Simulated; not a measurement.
# Bi_Al (−1) in a 72-atom cell of AlN (P6_3mc), part 2 of 2

Wanted: the geometry of Bi_Al at charge −1 in AlN (P6_3mc), and the states that it brings. We take a cell of 72 host atoms with 1 Al taken out and 1 Bi put in.

Plane-wave PAW DFT, r2SCAN and HSE06; relaxation and single points of a defect supercell at fixed charge in a uniform background.

So far: The structure; Relaxing the atoms, r2SCAN.

## Step 3: Relaxing the atoms, HSE06

Level of this step: plane-wave PAW DFT, HSE06; relaxation of all atoms of a supercell at fixed charge in a uniform background; PAW set soft_1.

A change of functional changes the forces, most of all where a carrier localises, so the structure is relaxed again under HSE06.

qm1_M1.hrelax/input.yaml reads:

```yaml
crystal:
  checkpoint: "../qm1_M1.relax.run"
  host: checkpoint
total_charge: -1
basis:
  ecutwfc: 420
  xc_grid: 2
hamiltonian:
  xc: hse06
  pseudopotentials: { kind: paw, paw: { folder: soft_1 } }
kpoints:
  mp_grid: { grid: [1, 1, 1], shift: [0.25, 0.25, 0.25] }
magnetization:
  spin_polarized: true
  initial_magnetization: 1
  spin_locking: { lock_magnetization: hard }
scf:
  occupations: { method: fixed }
  max_iter: 60
output:
  forces: true
  charged_corrections:
    epsilon: [4.49, 4.49, 4.72]
    static_epsilon: [8.15, 8.15, 9.65]
    defect_position: [0.444444, 0.555556, 0.499602]
relax:
  f_tol: 0.03
  max_steps: 40
  escape_saddle: false
checkpoint:
  write: "../qm1_M1.hrelax.run"
  compress: false
  write_wavefunctions: true
  write_every: 100000
```

Started as:

```console
> dft run input.yaml --threads 8 --pin off --max-ram 18841MiB --backend cpu --events-out ev --progress --plain --runs-dir out
```

Numbers of over 12 decimals in the logs are rounded to 6 here.

The program printed:

```text
[...]
Warning: kpoints.mp_grid.shift: disabling space-group detection — at a shift other than 0 and half a step a hybrid functional's run that is held to the crystal's symmetry can end above its lowest state, and by default nothing tells of it, so the full k-mesh [...]
crystal.checkpoint: the structure is that of <dir>, a `relax` run, at its step 12: its result, under r2scan at a charge of -1 e; 72 atoms read, 0 with a starting moment; this deck's functional is hse06; no density is read with it (checkpoint.read); [...]
exact exchange: scf.exx.singularity resolves to wigner_seitz, which cuts the screened interaction at the faces of the exchange supercell's Wigner-Seitz cell, so that each pair interacts once, at the shortest of its separations (the periodic images that this [...]
[...]
davidson cushion auto → on  (no smearing: the cushion is to keep the highest requested band from converging to the state above it; pin scf.eigensolver.cushion to override)
Crystal: 72 atoms, lattice volume = 748.907 Å³
Basis set: ecut = 420 eV, 14685 PW (Γ), exchange–correlation on 128×128×144 points (8 copies of the dense FFT grid, shifted against one another)
Bands: 223, of which v1, the nominal top of the filled ones, is band 151 counted from 1 (150 counted from 0)
Symmetry: 1 space group operations
k-points: 1
[...]
Starting moments: Σ|m| = 1 μB on 72 of 72 sites
[...]
SCF iter  14: F=-45116.695623 eV  HF=-45116.695623 eV  |F-HF|=7.47e-9  |Δ(HF+E_count)|=   1.66e-8  Δρ=1.61e-6 (↑1.61e-6 ↓1.20e-6)  dr2=2.51e-8  dr2_m=8.84e-9  M=1.000 μB ∫|m|=1.076 μB  ethr=7.55e-11  ⟨swp⟩=4.0  Hψ=1234  notcnv=0
SCF 1 converged in 14 iterations: F = -45116.695623 eV  dr2 = 2.51e-8
[...]
Starting moments: Σ|m| = 1 μB on 72 of 72 sites; this step starts from the density that it was given
[...]
Exchange kernel: α = 0.2500, screened, ω = 0.2079 Å⁻¹, Wigner–Seitz truncation, v(0) = 858.6100 eV·Å³, q-mesh 1×1×1, nearest image of the exchange supercell L = 9.32 Å, pair-density grid 45×45×48, without the augmentation charges, whose exchange is taken in [...]
Frozen-core exchange: fock
[...]
SCF iter   6: F=-45136.706451 eV  HF=-45136.706455 eV  |F-HF|=3.89e-6  |Δ(HF+E_count)|=   3.88e-5  Δρ=2.87e-5 (↑2.87e-5 ↓2.76e-5)  dr2=8.56e-6  dr2_m=2.80e-6  M=1.000 μB ∫|m|=1.115 μB  ethr=3.85e-8  ⟨swp⟩=5.0  Hψ=1139  notcnv=0  defer=2
SCF 2 stopped early in 6 iterations: F = -45136.706451 eV  dr2 = 8.56e-6
  Residual-converged pass: ⟨swp⟩=4.0  Hψ=1142  notcnv=0  max |occ|·‖R‖ = 6.5e-6 eV (tolerance 6.7e-6 eV)  dr2=8.50e-6  dr2_m=2.83e-6  dr2_onsite=1.05e-6  max |Δocc| = 0.0e0
hybrid outer 1: dexx = +1.091e-1 eV, tail = 7.03e-5 eV
SCF iter   1: F=—  HF=-45136.705797 eV  |F-HF|=—  |Δ(HF+E_count)|=         —  Δρ=1.96e-5 (↑1.96e-5 ↓1.84e-5)  dr2=8.90e-6  dr2_m=6.46e-7  M=1.000 μB ∫|m|=1.116 μB  β_m=0.30  ethr=1.17e-7  ⟨swp⟩=6.5  Hψ=1037  notcnv=0
[...]
SCF iter   6: F=-45136.705796 eV  HF=-45136.705796 eV  |F-HF|=2.17e-8  |Δ(HF+E_count)|=   2.70e-8  Δρ=1.04e-6 (↑1.04e-6 ↓9.29e-7)  dr2=2.56e-8  dr2_m=9.76e-10  M=1.000 μB ∫|m|=1.116 μB  ethr=1.94e-11  ⟨swp⟩=6.0  Hψ=1327  notcnv=0  defer=4
SCF 3 converged in 6 iterations: F = -45136.705796 eV  dr2 = 2.56e-8
[...]
hybrid outer 2: dexx = +1.827e-6 eV, tail = 6.10e-8 eV, Δε = 1.73e-3 eV (about 5.89e-5 eV left of the loop's levels), ΔF = 1.05e-2 eV/Å (tail 7.44e-4)
this state was not tested for a lower state beside it, because the functional holds exact exchange (a hybrid, or Hartree-Fock), whose exchange loop this test does not read (fock_operator); [...]
relax step   1: F+E_penalty+E_count = -45136.70579651 eV  Δ(F+E_penalty+E_count) = +0.000e0 eV  max|allowed force component| = 1.646e-1 eV/Å  Δτ_max = 0.0000 Å  (26 SCF iters, accepted)
[...]
relax step   2: F+E_penalty+E_count = -45136.70835513 eV  Δ(F+E_penalty+E_count) = -2.559e-3 eV  max|allowed force component| = 7.580e-2 eV/Å  Δτ_max = 0.0098 Å  (12 SCF iters, dr2 threshold 1.69e-6 eV, accepted)
relax step   3: F+E_penalty+E_count = -45136.70916322 eV  Δ(F+E_penalty+E_count) = -8.081e-4 eV  max|allowed force component| = 6.291e-2 eV/Å  Δτ_max = 0.0076 Å  (11 SCF iters, accepted)
relax step   4: F+E_penalty+E_count = -45136.70951877 eV  Δ(F+E_penalty+E_count) = -3.556e-4 eV  max|allowed force component| = 3.112e-2 eV/Å  Δτ_max = 0.0047 Å  (8 SCF iters, accepted)
[...]
relax step   5: F+E_penalty+E_count = -45136.70968020 eV  Δ(F+E_penalty+E_count) = -1.614e-4 eV  max|allowed force component| = 1.158e-2 eV/Å  Δτ_max = 0.0046 Å  (10 SCF iters, accepted)
hybrid SCF converged: 2 outer / 10 inner (+0 warm-up), last move |dexx| = 2.89e-8 eV, tail = 1.14e-8 eV
Magnetization: 1.0000 μB (151.0000 up, 150.0000 down)
Absolute magnetization: 1.1221 μB (∫|ρ↑−ρ↓|, with the PAW one-centre terms)
[...]
Per-site moments (μB) at R_I (Å): [(0.000182109, 0.772244), (0.00229911, 0.774464), (0.00929656, 0.774461), [... 69 left out ...]
Free energy (F): -45136.709680 eV
[...]
Internal energy: -45136.709680 eV  (E = F + TS)
E sigma→0 (E₀):  -45136.709680 eV
Fermi energy:    10.461732 (↑ 10.461732, ↓ 8.690846) eV
[...]
--- Forces (eV/Å), atoms counted from 1 ---
  atom   1  Al    -0.00016514    -0.00012302     0.00111579
  atom   2  Al     0.00116562     0.00254485    -0.00213121
  [... 7 atoms left out ...]
  atom  10  Al    -0.00187697     0.00065841    -0.00321686
  atom  11  N     -0.00076694    -0.00010741    -0.00189255
  [... 14 atoms left out ...]
  atom  26  Al    -0.00095304     0.00131881    -0.00257555
  [... 7 atoms left out ...]
  atom  34  Bi     0.00010401     0.00505628    -0.00465329
  atom  35  N     -0.00089711     0.00189635    -0.00054802
  [... 4 atoms left out ...]
  atom  40  N     -0.00037809     0.00014150     0.00244427
  [... 1 atom left out ...]
  atom  42  Al    -0.00179359     0.00201080    -0.00292026
  atom  43  N      0.00073509    -0.00463939     0.00167223
  [... 22 atoms left out ...]
  atom  66  Al     0.00163534     0.00339699    -0.00323040
  [... 6 atoms left out ...]
  max |Σ_I F_I| component: 4.52e-4 eV/Å
[...]
--- Band table (eV) ---
[...]
guard bands above this table: 21 of the run's 223 bands. The solve was not asked for them (output.publish_guard_bands: true or output.eigenvalues: true publishes all)
--- Relaxed structure (5 steps of the walk, 5 accepted, 0 SCFs on fresh bases) ---
  F+E_penalty+E_count = -45136.70968020 eV   max|allowed force component| = 1.158e-2 eV/Å
  atoms:
    - { symbol: Al, position: [0.222326, 0.109836, 0.249156] }
    - { symbol: Al, position: [0.113783, 0.224688, 0.498794] }
    [... 7 atoms left out ...]
    - { symbol: Al, position: [0.108747, 0.555141, 0.496174] }
    - { symbol: N, position: [0.194264, 0.434223, 0.420109] }
    [... 14 atoms left out ...]
    - { symbol: Al, position: [0.445282, 0.222437, 0.498521] }
    [... 7 atoms left out ...]
    - { symbol: Bi, position: [0.440356, 0.538592, 0.520731] }
    - { symbol: N, position: [0.574420, 0.430869, 0.419903] }
    [... 4 atoms left out ...]
    - { symbol: N, position: [0.444595, 0.552561, 0.767597] }
    [... 1 atom left out ...]
    - { symbol: Al, position: [0.447400, 0.891231, 0.496018] }
    - { symbol: N, position: [0.571501, 0.811149, 0.419039] }
    [... 22 atoms left out ...]
    - { symbol: Al, position: [0.776823, 0.889975, 0.496606] }
    [... 6 atoms left out ...]
```

It took 11 min on 8 threads of Arm Neoverse V2, shared host; peak memory 3.4 GiB; 82 min of CPU time.

Step by step:

```csv
step,energy less that of the first step (eV),largest force component (eV/Å)
1,0.0000,0.1646
2,-0.0026,0.0758
3,-0.0034,0.0629
4,-0.0037,0.0311
5,-0.0039,0.0116
```

The atoms that moved most (Å):

```csv
atom,dx,dy,dz,length
N11,0.014,0.006,0.002,0.015
N35,-0.013,0.005,0.003,0.015
N40,0.000,0.001,0.013,0.013
N43,0.000,-0.011,-0.001,0.011
Al38,0.000,0.000,-0.005,0.005
```

The largest force component ends at 0.0116 eV/Å, within the tolerance of 0.03 eV/Å. The energy fell by 0.00 eV.

Neighbours of Bi34 at the end:

```csv
atom,distance (Å)
N35,2.198
N11,2.231
N43,2.422
N40,2.461
Al26,2.978
Al2,2.994
Al37,3.011
Al13,3.030
```

## Step 4: Single point on the relaxed structure

This run also reports how far each state near the gap is spread, and the spin density at the nuclei.

qm1_M1.hyb/input.yaml reads:

```yaml
crystal:
  checkpoint: "../qm1_M1.hrelax.run"
  host: checkpoint
total_charge: -1
basis:
  ecutwfc: 420
  xc_grid: 2
hamiltonian:
  xc: hse06
  pseudopotentials: { kind: paw, paw: { folder: soft_1 } }
kpoints:
  mp_grid: { grid: [1, 1, 1], shift: [0.25, 0.25, 0.25] }
magnetization:
  spin_polarized: true
  initial_magnetization: 1
  spin_locking: { lock_magnetization: hard }
scf:
  occupations: { method: fixed }
  max_iter: 60
output:
  forces: true
  charged_corrections:
    epsilon: [4.49, 4.49, 4.72]
    static_epsilon: [8.15, 8.15, 9.65]
    defect_position: [0.444444, 0.555556, 0.499602]
  eigenvalues: true
  eigenstates: { localisation: true }
  populations: true
  efg: {}
  write_density: true
  write_potential: true
  volumetric_format: npy
checkpoint:
  read: "../qm1_M1.hrelax.run"
  write: "../qm1_M1.hyb.run"
  compress: false
  write_wavefunctions: false
  write_every: 100000
```

The program printed:

```text
[...]
Bi: output.efg is read without spin–orbit coupling, which moves field gradients at and beside such atoms by some per cent and up to a factor of two; PAW files take it under magnetization.noncollinear and magnetization.spin_orbit
[...]
Crystal: 72 atoms, lattice volume = 748.907 Å³
Basis set: ecut = 420 eV, 14685 PW (Γ), exchange–correlation on 128×128×144 points (8 copies of the dense FFT grid, shifted against one another)
Bands: 223, of which v1, the nominal top of the filled ones, is band 151 counted from 1 (150 counted from 0)
Symmetry: 1 space group operations
k-points: 1
[...]
Stability of the state it starts from, as read at its close in the collinear treatment: not read, because the functional holds exact exchange (a hybrid, or Hartree-Fock), whose exchange loop this test does not read (fock_operator); its run was given moments
[...]
Frozen-core exchange: fock
[...]
atom  66  Al V_zz =    -1.492430   η = 0.9047   by run symmetry: not_imposed
[...]
F Makov-Payne    = n/a  (the rows are of the electrons' constant alone; dft place-levels tells what screens the charge)
[...]
--- Band table (eV) ---
[...]
--- Löwdin populations: 72 sites ---
  site symbol       q [e]    m [muB]
     0     Al      1.8889     0.0011
     1     Al      1.9368     0.0327
  [... 7 atoms left out ...]
     9     Al      1.9136     0.0056
    10      N      6.0321     0.0581
  [... 14 atoms left out ...]
    25     Al      1.9389     0.0400
  [... 7 atoms left out ...]
    33     Bi     13.9246     0.3948
    34      N      6.0247     0.0292
  [... 4 atoms left out ...]
    39      N      6.0796     0.0143
  [... 1 atom left out ...]
    41     Al      1.9140    -0.0034
    42      N      6.0636     0.1944
  [... 22 atoms left out ...]
    65     Al      1.9178     0.0001
  [... 6 atoms left out ...]
  spilling = 0.008499 (of n_electrons = 301.000000)
[key lines of the parts left out:]
Magnetization: 1.0000 μB (151.0000 up, 150.0000 down)
Free energy (F): -45136.709680 eV
Fermi energy:    10.461727 (↑ 10.461727, ↓ 8.690840) eV
```

The job ended after 1.8 min (8 threads; peak memory 2.9 GiB).

The column dr2 measures how far the density is from self-consistency, as an energy; F and HF (Harris–Foulkes) agree once it is small.

States next to the filling edge at the first k-point, on the run's own zero (eigenstates.tsv). The participation number counts the atoms that a state is spread over, of 72; bands count from 0.

```csv
spin,band,energy (eV),occupation,participation,largest share on,share
down,144,6.216,1.00,30.3,N39,0.10
down,145,6.275,1.00,31.5,N47,0.10
down,146,6.335,1.00,27.0,N36,0.09
down,147,6.401,1.00,21.5,N43,0.12
down,148,6.547,1.00,22.6,N43,0.13
down,149,8.691,1.00,7.9,N40,0.22
down,150,11.862,0.00,9.3,Bi34,0.27
down,151,12.246,0.00,10.5,Bi34,0.26
down,152,13.127,0.00,13.8,Bi34,0.23
down,153,13.337,0.00,63.6,Al29,0.03
down,154,13.451,0.00,56.8,Bi34,0.04
up,145,6.231,1.00,29.5,N36,0.08
up,146,6.296,1.00,31.1,N36,0.08
up,147,6.336,1.00,27.9,N40,0.08
up,148,6.474,1.00,26.1,N36,0.11
up,149,8.437,1.00,7.7,N40,0.24
up,150,10.462,1.00,7.8,Bi34,0.30
up,151,12.071,0.00,10.1,Bi34,0.26
up,152,13.007,0.00,10.8,Bi34,0.26
up,153,13.282,0.00,60.7,Al29,0.03
up,154,13.415,0.00,56.6,Al53,0.04
up,155,13.521,0.00,62.0,Al18,0.04
```

Under HSE06 at one point at (¼, ¼, ¼), the highest filled state is spin up, spread over 8 of 72 atoms, and the lowest empty one, 1.40 eV above it, is spin down, spread over 9 of 72 atoms.

Valence electrons by atom (Löwdin), nearest atoms first, with the excess over far atoms of the same element, which can also hold differences between inequivalent host sites (the log counts sites from 0):

```csv
atom,distance from the centre (Å),electrons,excess
Bi34,0.25,13.925,-
N11,2.17,6.032,-0.027
N35,2.20,6.025,-0.035
N43,2.21,6.064,0.004
N40,2.67,6.080,0.020
Al2,3.08,1.937,0.046
Al66,3.11,1.918,0.027
Al26,3.11,1.939,0.048
```

The largest moments in the atoms' spheres: N43 0.14, Bi34 0.06, N11 0.04, N35 0.02, N32 0.01, N40 0.01 μB.

Contact couplings A = (2/3) μ0 ge μB gN μN ρs / (2S h), for each element's most abundant magnetic isotope:

```csv
atom,isotope,distance from the centre (Å),contact spin density (e/Å³),A (MHz)
Bi34,209Bi,0.25,-12.4,-1340.4
N43,14N,2.21,1.09,52.1
Al53,27Al,5.34,0.228,39.4
N11,14N,2.17,0.368,17.6
Al29,27Al,5.33,0.0922,15.9
N8,14N,3.66,0.279,13.4
Al2,27Al,3.08,-0.0624,-10.8
Al66,27Al,3.11,-0.0550,-9.5
Al18,27Al,5.38,0.0532,9.2
N32,14N,3.66,0.188,9.0
```

Spin density in the ac plane at fractional y = 0.556, through the centre, with atoms of Al and N and Bi within 0.45 Å of it.

Ten even steps from '0' (-0.83 × 1e-2 e/Å³) to '9' (2.91 × 1e-2 e/Å³), each cell a mean:
```
22222222222222222222222222
22222222222222222222222222
22222222221112222222222222
22222222221111222222222222
22222222221122222222222222
22222222221112222222222222
22222222221001222222222222
22221222221112222222222222
22222222111111122222222222
22222222110110123222222222
22222222111662244322222222
22222222212993454322222222
22222223332334553222222222
22222212333334432222222222
22233322222222222233222222
22223322222222222232222222
22222222222222222222222222
22222222222222222222222222
22342222222112222223322222
22232222222122222222222222
22222222222222222222222222
22222222222222222222222222
22222222222222222222222222
22222222222222222222222222
```
Columns run along a (9.3 Å), rows up along c (10.0 Å). Atoms in or near the plane, at fractional coordinates: Al at (0.11, 0.50), N at (0.11, 0.19), Al at (0.11, 0.00), N at (0.11, 0.69), Bi at (0.44, 0.52), N at (0.45, 0.18), Al at (0.45, 0.98), N at (0.44, 0.77), Al at (0.78, 0.50), N at (0.78, 0.19), Al at (0.78, 0.00), N at (0.78, 0.69).

Valence density in the ac plane at fractional y = 0.556, through the centre, with atoms of Al and N and Bi within 0.45 Å of it. It is the smooth field of the valence electrons, not physical close to the nuclei.

Ten steps, logarithmic in the rise over the least value, from '0' (0.1 e/Å³) to '9' (7.2 e/Å³), each cell a mean:
```
32002344331001334331012344
32112333322112333322113344
21111222223332222221112233
11111111234554221111111122
12232211246876421122322111
34555322357887421245654211
46787532246775322357875322
46887531124443211367875322
35676421123443211246764211
23454211246776311134543100
12222111358998521122222111
21001222368998532220002333
32002333347887433321013344
32112333334554333332113344
21112233211221223321112233
11111122110001112211111122
22222111112222111122222111
34554321234554311235554312
46786422346776422357876422
47887422357886422357886422
35776321246775311246765311
23454210124553210134543211
12222211122322111122222111
21001233221001223320002233
```
Columns run along a (9.3 Å), rows up along c (10.0 Å). Atoms in or near the plane, at fractional coordinates: Al at (0.11, 0.50), N at (0.11, 0.19), Al at (0.11, 0.00), N at (0.11, 0.69), Bi at (0.44, 0.52), N at (0.45, 0.18), Al at (0.45, 0.98), N at (0.44, 0.77), Al at (0.78, 0.50), N at (0.78, 0.19), Al at (0.78, 0.00), N at (0.78, 0.69).

Electrostatic potential energy in the ac plane at fractional y = 0.556, through the centre, with atoms of Al and N and Bi within 0.45 Å of it. With pseudopotentials it is smooth inside the atoms' cores, unlike the true potential.

Ten even steps from '_' (-40 eV) to '@' (11 eV), each cell a mean:
```
####%%@@####@@@@@@##%%@@@@####@@@@%%####@@%%**%%@@@@
@@##****##%%@@@@@@%%**####**%%@@@@@@%%******%%@@@@@@
@@@@%%%%@@@@@@@@@@@@%%####%%@@@@@@@@@@@@%%%%@@@@@@@@
@@@@@@@@@@@@@@@@@@@@@@##%%@@@@@@@@@@@@@@@@@@@@@@@@@@
@@@@@@@@@@@@%%%%%%@@++..::**@@%%%%%%@@@@@@@@@@@@%%%%
%%@@%%##%%@@%%##%%%%--____++%%%%##%%@@%%##%%@@%%####
%%**::..==%%%%%%%%@@##--==##@@%%%%%%##--__--##%%####
@@**____::%%@@@@@@@@@@%%@@@@@@@@@@@@##..__..##@@%%@@
@@%%++==**@@@@@@@@@@%%####%%@@@@@@@@@@**--**@@@@@@@@
@@%%####%%@@@@@@@@##==::::==##@@@@@@@@%%##%%@@@@@@@@
%%**####**%%@@@@%%++______..++%%@@@@##**##**##%%@@@@
####@@@@####@@@@%%==________==%%@@%%**%%@@@@**%%@@@@
####@@@@####@@@@%%**..____::**@@@@%%##%%@@%%**%%@@@@
@@##****##%%@@@@@@%%**==++**%%@@@@@@%%******##@@@@@@
@@@@%%%%@@@@@@@@@@@@@@%%%%@@@@@@@@@@@@@@%%%%@@@@@@@@
@@@@@@@@@@@@@@@@@@@@@@@@@@@@@@@@@@@@@@@@@@@@@@@@@@@@
@@@@@@@@@@@@@@%%@@@@@@@@@@@@@@%%%%@@@@@@@@@@@@%%%%%%
%%@@####@@@@%%##%%@@@@%%%%@@@@####%%@@%%##%%@@%%####
%%**....++%%####%%%%++::::**%%####%%%%==..::##%%##%%
@@==____--%%%%%%@@%%--____++@@%%%%@@##::__..**@@@@@@
@@##====##@@@@@@@@@@**----##@@@@@@@@@@**--++%%@@@@@@
@@%%####%%@@@@@@@@@@@@%%%%@@@@@@@@@@@@%%####%%@@@@@@
%%**####**%%@@@@@@%%##****##@@@@@@@@##**######%%@@@@
####@@@@####@@@@@@####@@%%**%%@@@@%%**%%@@@@**%%@@@@
```
Columns run along a (9.3 Å; values clipped at the 3rd and 97th percentile), rows up along c (10.0 Å). Atoms in or near the plane, at fractional coordinates: Al at (0.11, 0.50), N at (0.11, 0.19), Al at (0.11, 0.00), N at (0.11, 0.69), Bi at (0.44, 0.52), N at (0.45, 0.18), Al at (0.45, 0.98), N at (0.44, 0.77), Al at (0.78, 0.50), N at (0.78, 0.19), Al at (0.78, 0.00), N at (0.78, 0.69).

## Step 5: What came out

| Property | Result |
| --- | --- |
| charge | −1 |
| total moment | 1.00 μB, locked in the input |
| energy gained in the first finished relaxation of this state as set up | 10.95 eV, from the randomly displaced start |
| largest displacement from the ideal sites (HSE06) | 0.77 Å, counted against the far atoms |
| neighbours of Bi34 (HSE06) | N 2.20, N 2.23, N 2.42, N 2.46, Al 2.98, Al 2.99, Al 3.01, Al 3.03 Å |
| move of Bi34 off its site | 0.25 Å |
| highest filled state at the first k-point | spin up, spread over 8 of 72 atoms |
| lowest empty state at the first k-point | 1.40 eV above it, spin down, spread over 9 of 72 atoms |
| largest moment in an atom's sphere | 0.14 μB on N43, 2.2 Å from the centre |
| largest contact hyperfine coupling | -1340 MHz (209Bi, Bi34) |

In words: At charge −1 the cell relaxes by 10.95 eV from its start (a figure that depends in part on that start) in its first finished relaxation; after the last one (HSE06) atoms stand up to 0.77 Å from the ideal sites; at the first k-point the highest filled state is spread over 8 of 72 atoms and the lowest empty one lies 1.40 eV above it. The energy fell by 10.952 eV from the randomly displaced start; against the sites as typed, N40 ends farthest off, by 0.76 Å, once the mean shift is taken out. Under HSE06, first to last step the energy falls by 0.004 eV; the largest move, 0.015 Å, is that of N11 and 1 other atom alike. Limits: one k-point off the zone centre stands for the whole zone; spin–orbit coupling, which can matter with heavy atoms, is left out.

[Logs are printed without paths, hosts, clocks, repeated set-up lines and the standing remarks that a program may print on its own settings, such as how far it seeks lower states.]

[Hosts, paths, dates, database ids (printed as entryN), source tags and the programs' standing remarks are cut or masked in the printed files.]

[A defect's name tells the site on which it was built; relaxed atoms can leave that site.]

[For some hosts the program warned that the k-mesh of the response run may be too coarse for force constants and the static dielectric constant; such warnings are not shown here.]
